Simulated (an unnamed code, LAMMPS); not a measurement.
## Charge trapping in a frame of liquid 1,3,5-triphenylbenzene from 473 K (126 atoms)

Does an extra electron or hole in a frame of liquid 1,3,5-triphenylbenzene from 473 K (126 atoms) stay spread out, or do the atoms trap it?

Program: the unnamed code. Level of theory: Kohn-Sham DFT, PBE+D3(BJ), PAW (set soft_2), plane waves. Results are calculated unless marked as measured.

## (1) The starting structure

The cell holds 126 atoms: 72 C and 54 H. Its edges and angles: a = 11.401 Å, b = 11.401 Å, c = 11.401 Å, α = 90.0°, β = 90.0°, γ = 90.0°. 3 1,3,5-triphenylbenzene placed at random, at 1.03 g/cm³; overlaps pushed apart, then 10 ps at 573 K with MMFF94 bonds, angles, torsions, charges and radii (Halgren, J. Comput. Chem. 17, 490 (1996)) in harmonic and 12-6 forms. Snapshot after 20 ps at 473 K and fixed volume.

What the set-up can't give: The network of contacts between molecules at the start is that of the classical potential that made the cell, and needn't be the one that DFT or experiment would give. Sampling is at Γ alone, for a cell whose shortest periodic width is 11 Å. The liquid is relaxed first, so the results are those of a frozen frame at zero temperature.

## (2) Single point at the start

The forces at the start show how far the geometry lies from a minimum of this functional.

The input, input.yaml:

```yaml
crystal:
  lattice:
    - [11.40104, 0.0, 0.0]
    - [0.0, 11.40104, 0.0]
    - [0.0, 0.0, 11.40104]
  atoms:
    - { symbol: C, position: [0.97459, 0.31864, 0.01149] }
    - { symbol: C, position: [0.88563, 0.31642, 0.10159] }
    - { symbol: C, position: [0.81571, 0.40964, 0.12431] }
    - { symbol: C, position: [0.81681, 0.50394, 0.05938] }
    - { symbol: C, position: [0.89942, 0.50919, 0.96531] }
    - { symbol: C, position: [0.97478, 0.41367, 0.93942] }
    - { symbol: C, position: [0.0522, 0.41822, 0.83279] }
    - { symbol: C, position: [0.06594, 0.31987, 0.75254] }
    - { symbol: C, position: [0.13832, 0.33949, 0.66213] }
    - { symbol: C, position: [0.1501, 0.24837, 0.56907] }
    - { symbol: C, position: [0.05575, 0.23129, 0.48982] }
    - { symbol: C, position: [0.06083, 0.15864, 0.3977] }
    - { symbol: C, position: [0.16598, 0.10066, 0.38235] }
    - { symbol: C, position: [0.2624, 0.12143, 0.45626] }
    - { symbol: C, position: [0.25805, 0.19127, 0.55672] }
    - { symbol: C, position: [0.1832, 0.45335, 0.63643] }
    - { symbol: C, position: [0.17573, 0.53965, 0.7232] }
    - { symbol: C, position: [0.23951, 0.64576, 0.7087] }
    - { symbol: C, position: [0.34658, 0.65887, 0.66335] }
    - { symbol: C, position: [0.40123, 0.76682, 0.65042] }
    - { symbol: C, position: [0.33839, 0.8713, 0.66709] }
    - { symbol: C, position: [0.21609, 0.86164, 0.69714] }
    - { symbol: C, position: [0.17871, 0.75005, 0.71777] }
    - { symbol: C, position: [0.11646, 0.52077, 0.82186] }
    - { symbol: H, position: [0.02452, 0.24943, 0.98525] }
    - { symbol: H, position: [0.87631, 0.23706, 0.14979] }
    - { symbol: H, position: [0.75211, 0.398, 0.1991] }
    - { symbol: H, position: [0.7594, 0.57533, 0.07613] }
    - { symbol: H, position: [0.90797, 0.58241, 0.90389] }
    - { symbol: H, position: [0.00948, 0.24358, 0.75741] }
    - { symbol: H, position: [0.97444, 0.27992, 0.50541] }
    - { symbol: H, position: [0.97957, 0.14137, 0.34734] }
    [... 88 atom lines left out ...]
    - { symbol: H, position: [0.54216, 0.8897, 0.20587] }
    - { symbol: H, position: [0.64118, 0.05585, 0.19739] }
    - { symbol: H, position: [0.79765, 0.1108, 0.31404] }
    - { symbol: H, position: [0.86779, 0.97384, 0.47566] }
    - { symbol: H, position: [0.75756, 0.78232, 0.49508] }
    - { symbol: H, position: [0.70472, 0.605, 0.44716] }
kpoints:
  mp_grid: { grid: [1, 1, 1] }
hamiltonian:
  xc: pbe
  dispersion: d3bj
scf:
  occupations: { method: fixed }
output:
  forces: true
```

Command:

```console
dft run input.yaml --threads 4 --pin off --max-ram 8192MiB --backend cpu --events-out ev --progress --plain --runs-dir out
```

Numbers of over 12 decimals in the logs are rounded to 6 here.

The log of the run:

```text
Engine: dft, aarch64-unknown-linux-gnu
Pseudopotentials: kind: paw
Pseudopotential: C, paw, valence charge 4, recommended cutoff 420 eV (normal), C.paw
Pseudopotential: H, paw, valence charge 1, recommended cutoff 420 eV (normal), H.paw
Functional definition: PBE
  parameter kappa = 0.804
  parameter beta = 0.066725
  exchange = pbe_x(kappa = kappa, mu = beta*pi^2/3)
  correlation = pbe_c(beta = beta)
Crystal: 126 atoms, lattice volume = 1481.950 Å³
Basis set: ecut = 420 eV, 28887 PW (Γ), exchange–correlation on 160×160×160 points (8 copies of the dense FFT grid, shifted against one another)
Bands: 297, of which v1, the nominal top of the filled ones, is band 171 counted from 1 (170 counted from 0)
Symmetry: 1 space group operations
Space group: P1 (ITA 1), of the structure as read, at distance tolerance 1.1e-4 Å
k-points: 1
Non-local potential: C, projectors of the file, l = 0: 2, l = 1: 2, l = 2: 1
Non-local potential: H, projectors of the file, l = 0: 2, l = 1: 1
PAW form: soft (Blöchl's): semilocal exchange-correlation on the pseudo side does not see the compensation charge
PAW one-centre angular grid: C, 110 points (default); XC on 64 Gauss nodes
PAW one-centre angular grid: H, 110 points (default); XC on 64 Gauss nodes
Initial density: superposition of atomic densities (neutral atoms: chi_scale 0, normalization atom), corrected by the library's trained network
Initial wavefunctions: pseudopotential atomic-orbital guess
Functional: x = pbe(κ = 0.804, μ = 0.219515), c = pbe(β = 0.066725)
SCF iter   1: F=—  HF=-18925.520728 eV  |F-HF|=—  |Δ(HF+E_count)|=         —  Δρ=3.41e-3  dr2=2.15e-1  ethr=1.77e-3  ⟨swp⟩=5.0  Hψ=941  notcnv=0  defer=123
preconditioner: auto → Resta (q_TF=auto, 2.137 Å⁻¹)  ε∞=2.4  [insulator: Δε(μ)=3.096 eV  Ē_g=15.093 eV  n_scr=250 (ndim 8)  ℏωp=17.8 eV  f_vac=0.255  ε∞_Penn≈2.4]
SCF iter   2: F=—  HF=-18925.507445 eV  |F-HF|=—  |Δ(HF+E_count)|=   1.33e-2  Δρ=1.75e-3  dr2=4.10e-2  ethr=6.29e-5  ⟨swp⟩=2.0  Hψ=414  notcnv=0  defer=124
SCF iter   3: F=—  HF=-18925.520145 eV  |F-HF|=—  |Δ(HF+E_count)|=   1.27e-2  Δρ=6.90e-4  dr2=8.70e-3  ethr=1.20e-5  ⟨swp⟩=3.0  Hψ=310  notcnv=0  defer=47
automatic band count: iteration 3 solves 220 bands in place of 297: the levels show a gap, and the empty bands left out lie too high to hold charge; the band table lists the bands solved (type scf.n_extra_bands for more)
SCF iter   4: F=—  HF=-18925.521571 eV  |F-HF|=—  |Δ(HF+E_count)|=   1.43e-3  Δρ=2.00e-4  dr2=9.06e-4  ethr=2.54e-6  ⟨swp⟩=2.0  Hψ=322  notcnv=0  defer=47
SCF iter   5: F=—  HF=-18925.521837 eV  |F-HF|=—  |Δ(HF+E_count)|=   2.67e-4  Δρ=8.39e-5  dr2=2.00e-4  ethr=2.65e-7  ⟨swp⟩=2.0  Hψ=320  notcnv=0  defer=47
SCF iter   6: F=—  HF=-18925.521823 eV  |F-HF|=—  |Δ(HF+E_count)|=   1.38e-5  Δρ=3.31e-5  dr2=2.43e-5  ethr=5.83e-8  ⟨swp⟩=2.0  Hψ=332  notcnv=0  defer=45
SCF iter   7: F=—  HF=-18925.521962 eV  |F-HF|=—  |Δ(HF+E_count)|=   1.38e-4  Δρ=1.31e-5  dr2=4.17e-6  ethr=7.10e-9  ⟨swp⟩=2.0  Hψ=357  notcnv=0  defer=45
SCF iter   8: F=—  HF=-18925.521961 eV  |F-HF|=—  |Δ(HF+E_count)|=   4.04e-7  Δρ=3.72e-6  dr2=2.96e-7  ethr=1.22e-9  ⟨swp⟩=2.0  Hψ=332  notcnv=0  defer=45
SCF iter   9: F=-18925.521961 eV  HF=-18925.521961 eV  |F-HF|=1.64e-8  |Δ(HF+E_count)|=   5.32e-8  Δρ=1.67e-6  dr2=5.73e-8  ethr=2.92e-11  ⟨swp⟩=4.0  Hψ=724  notcnv=0
SCF 1 converged in 9 iterations: F = -18925.521961 eV  dr2 = 5.73e-8
  greatest PAW one-centre occupation: 0.707 electrons in one spin orbital (limit 2), on the C atom at site 103 (counted from 0), in its partial waves of l = 0
SCF converged after 9 iterations
Free energy (F): -18925.521961 eV
Harris-Foulkes:  -18925.521961 eV  (|F-HF|=1.64e-8)
Internal energy: -18925.521961 eV  (E = F + TS)
E sigma→0 (E₀):  -18925.521961 eV
Fermi energy:    -0.165642 eV
--- Per-component energies (eV) ---
  E_band       = -2426.482424
  E_kinetic    = 7304.541291
  E_local      = -24388.536490  (includes V_loc(G=0)·N_el)
  E_nonlocal   = 2081.297277
  E_hartree    = 9004.116929
  E_xc         = -3939.645996
  E_vxc        = -4898.492047  (∫ρ·V_xc dr)
  E_paw        = -7188.293975  (= ΣΔE_a)
  E_vpaw       = -533.451819  (= ΣTr[D̂ρ^β])
  E_aug_tail   = -0.074164  (compensation charges beyond the density's cutoff)
  E_ewald      = -1790.437590
  E_disp       = -8.489242  (pairwise vdW)
  E_smearing   = -0.000000  (= −TS)
  E_closure    = -0.000000  (closes the sum)
  Σ components = -18925.521961   (vs F -18925.521961, Δ=0.00e0)
--- Forces (eV/Å), atoms counted from 1 ---
  atom   1  C     -3.63549451     1.10044966     2.01327506
  atom   2  C      2.90248560    -1.52583582    -1.49931707
  atom   3  C     -2.04790745    -3.02801184     3.79206404
  atom   4  C      1.88329689     3.34955651    -3.66054322
  atom   5  C     -0.18881674    -0.05758098    -0.05367712
  atom   6  C     -0.00906009     1.42068699    -1.08854258
  atom   7  C     -0.89818696    -1.29992841     1.31565020
  atom   8  C     -1.35358402     2.30828427     3.07970748
  atom   9  C      0.74375177     0.62585101    -3.29112181
  atom  10  C      0.08358059     0.80623821     0.53444100
  atom  11  C     -0.43955658     1.87854711     2.46684930
  atom  12  C     -0.46096767    -1.27966028    -0.86198260
  atom  13  C      0.78231079    -0.49216188    -0.41320927
  atom  14  C      0.45418379    -0.80334103    -0.13480190
[...]
atom 125  H     -0.14793664     0.30018198     0.09099750
  atom 126  H     -1.03808382     0.35940097    -0.00967158
  max |Σ_I F_I| component: 5.57e-5 eV/Å
```

Run time: 6.8 s. Hardware: 4 threads of Arm Neoverse V2, shared host; peak memory 1.4 GiB.

The r.m.s. force at the start is 1.4 eV/Å.

## (3) Relaxation

The atoms are relaxed in the fixed cell, aiming at the force tolerance of the input.

The input, input.yaml:

```yaml
crystal:
  lattice:
    - [11.40104, 0.0, 0.0]
    - [0.0, 11.40104, 0.0]
    - [0.0, 0.0, 11.40104]
  atoms:
    [... the 126 atom lines of step 2 ...]
kpoints:
  mp_grid: { grid: [1, 1, 1] }
hamiltonian:
  xc: pbe
  dispersion: d3bj
scf:
  occupations: { method: fixed }
output:
  forces: true
relax:
  f_tol: 0.06
  max_steps: 150
```

The log of the run:

```text
[...]
Crystal: 126 atoms, lattice volume = 1481.950 Å³
Basis set: ecut = 420 eV, 28887 PW (Γ), exchange–correlation on 160×160×160 points (8 copies of the dense FFT grid, shifted against one another)
Bands: 297, of which v1, the nominal top of the filled ones, is band 171 counted from 1 (170 counted from 0)
Symmetry: 1 space group operations
[...]
k-points: 1
[...]
SCF iter   1: F=—  HF=-18925.520726 eV  |F-HF|=—  |Δ(HF+E_count)|=         —  Δρ=3.41e-3  dr2=2.15e-1  ethr=1.77e-3  ⟨swp⟩=5.0  Hψ=941  notcnv=0  defer=123
[...]
SCF iter   6: F=-18925.521952 eV  HF=-18925.521958 eV  |F-HF|=5.87e-6  |Δ(HF+E_count)|=   6.12e-6  Δρ=3.32e-5  dr2=2.44e-5  ethr=2.63e-8  ⟨swp⟩=2.0  Hψ=727  notcnv=0
SCF 1 converged in 6 iterations: F = -18925.521952 eV  dr2 = 2.44e-5
[...]
relax step   1: F+E_penalty+E_count = -18925.52195247 eV  Δ(F+E_penalty+E_count) = +0.000e0 eV  max|allowed force component| = 5.075e0 eV/Å  Δτ_max = 0.0000 Å  (6 SCF iters, dr2 threshold 9.00e-5 eV, accepted)
[... from here on, the SCF cycles and remarks between the steps are left out ...]
relax step   2: F+E_penalty+E_count = -18932.02743715 eV  Δ(F+E_penalty+E_count) = -6.505e0 eV  max|allowed force component| = 1.929e0 eV/Å  Δτ_max = 0.1947 Å  (6 SCF iters, dr2 threshold 1.00e-4 eV, accepted)
relax step   3: F+E_penalty+E_count = -18933.21819925 eV  Δ(F+E_penalty+E_count) = -1.191e0 eV  max|allowed force component| = 6.325e-1 eV/Å  Δτ_max = 0.1925 Å  (6 SCF iters, dr2 threshold 1.00e-4 eV, accepted)
relax step   4: F+E_penalty+E_count = -18933.48850617 eV  Δ(F+E_penalty+E_count) = -2.703e-1 eV  max|allowed force component| = 1.324e-1 eV/Å  Δτ_max = 0.2000 Å  (6 SCF iters, dr2 threshold 4.30e-5 eV, accepted)
relax step   5: F+E_penalty+E_count = -18933.54562995 eV  Δ(F+E_penalty+E_count) = -5.712e-2 eV  max|allowed force component| = 1.378e-1 eV/Å  Δτ_max = 0.1786 Å  (9 SCF iters, accepted)
relax step   6: F+E_penalty+E_count = -18933.61877677 eV  Δ(F+E_penalty+E_count) = -7.315e-2 eV  max|allowed force component| = 1.119e-1 eV/Å  Δτ_max = 0.1950 Å  (9 SCF iters, accepted)
relax step   7: F+E_penalty+E_count = -18933.64282838 eV  Δ(F+E_penalty+E_count) = -2.405e-2 eV  max|allowed force component| = 1.542e-1 eV/Å  Δτ_max = 0.1993 Å  (7 SCF iters, dr2 threshold 8.26e-6 eV, accepted)
relax step   8: F+E_penalty+E_count = -18933.65709352 eV  Δ(F+E_penalty+E_count) = -1.427e-2 eV  max|allowed force component| = 1.123e-1 eV/Å  Δτ_max = 0.1117 Å  (6 SCF iters, dr2 threshold 1.57e-5 eV, accepted)
relax step   9: F+E_penalty+E_count = -18933.66966955 eV  Δ(F+E_penalty+E_count) = -1.258e-2 eV  max|allowed force component| = 4.129e-2 eV/Å  Δτ_max = 0.1379 Å  (7 SCF iters, dr2 threshold 6.70e-6 eV, accepted)
relax step  10: F+E_penalty+E_count = -18933.66967142 eV  Δ(F+E_penalty+E_count) = -1.863e-6 eV  max|allowed force component| = 4.096e-2 eV/Å  Δτ_max = 0.0000 Å  (4 SCF iters, accepted)
relax step  11: F+E_penalty+E_count = -18933.67538104 eV  Δ(F+E_penalty+E_count) = -5.710e-3 eV  max|allowed force component| = 4.288e-2 eV/Å  Δτ_max = 0.1235 Å  (9 SCF iters, accepted)
relax step  12: F+E_penalty+E_count = -18933.67907248 eV  Δ(F+E_penalty+E_count) = -3.691e-3 eV  max|allowed force component| = 5.234e-2 eV/Å  Δτ_max = 0.1126 Å  (9 SCF iters, accepted)
relax step  13: F+E_penalty+E_count = -18933.68217407 eV  Δ(F+E_penalty+E_count) = -3.102e-3 eV  max|allowed force component| = 4.715e-2 eV/Å  Δτ_max = 0.0875 Å  (8 SCF iters, accepted)
SCF converged after 8 iterations
Free energy (F): -18933.682174 eV
[...]
Internal energy: -18933.682174 eV  (E = F + TS)
E sigma→0 (E₀):  -18933.682174 eV
Fermi energy:    -0.341179 eV
[...]
--- Forces (eV/Å), atoms counted from 1 ---
  atom   1  C     -0.00155885    -0.00135820     0.00053615
  atom   2  C     -0.00361019    -0.00251196     0.00345077
  atom   3  C      0.00514685     0.00115147     0.00150609
  atom   4  C     -0.00092164    -0.00188167     0.00416926
  atom   5  C     -0.00064625     0.00161170    -0.00497701
  atom   6  C     -0.00005425     0.00053367     0.00339465
  atom   7  C      0.00729649    -0.00248237    -0.00748245
  atom   8  C     -0.00319901    -0.00319508     0.00259868
  atom   9  C      0.00297793     0.00229446     0.00431064
  atom  10  C      0.00552026    -0.00524635    -0.00469299
  atom  11  C     -0.00943890     0.00671341     0.00244143
  atom  12  C     -0.00113298    -0.01440335    -0.01863202
  atom  13  C     -0.00953498     0.00478755     0.00168416
  atom  14  C      0.01108420    -0.00867307    -0.00170713
[...]
atom 125  H      0.00187087    -0.00027208    -0.00068540
  atom 126  H     -0.00624362    -0.00088128    -0.00035759
  max |Σ_I F_I| component: 4.62e-5 eV/Å
--- Relaxed structure (13 steps of the walk, 13 accepted, 0 SCFs on fresh bases) ---
  F+E_penalty+E_count = -18933.68217407 eV   max|allowed force component| = 4.715e-2 eV/Å
  atoms:
    - { symbol: C, position: [0.949801, 0.313873, -0.00740556] }
    - { symbol: C, position: [0.881097, 0.298939, 0.092651] }
    - { symbol: C, position: [0.813537, 0.391492, 0.135791] }
    - { symbol: C, position: [0.814340, 0.498865, 0.076859] }
[...]
- { symbol: H, position: [0.712582, 0.613592, 0.441694] }
```

It took 66 s on 4 threads; peak memory 1.4 GiB.

The relaxation converged after 13 steps, 8.16 eV below its start, with a largest force component of 0.047 eV/Å.

(Part 1 of 4 ends here.)

[Logs are printed without paths, hosts, clocks, repeated set-up lines and the standing remarks that a program may print on its own settings, such as how far it seeks lower states.]

[Hosts, paths, dates, database ids (printed as entryN), source tags and the programs' standing remarks are cut or masked in the printed files.]

[The MMFF94 radii named for the starting cell were scaled by 0.96; in molecules described by MMFF94, hydrogen bound to N, O or S took a small fixed 12-6 site in their place.]
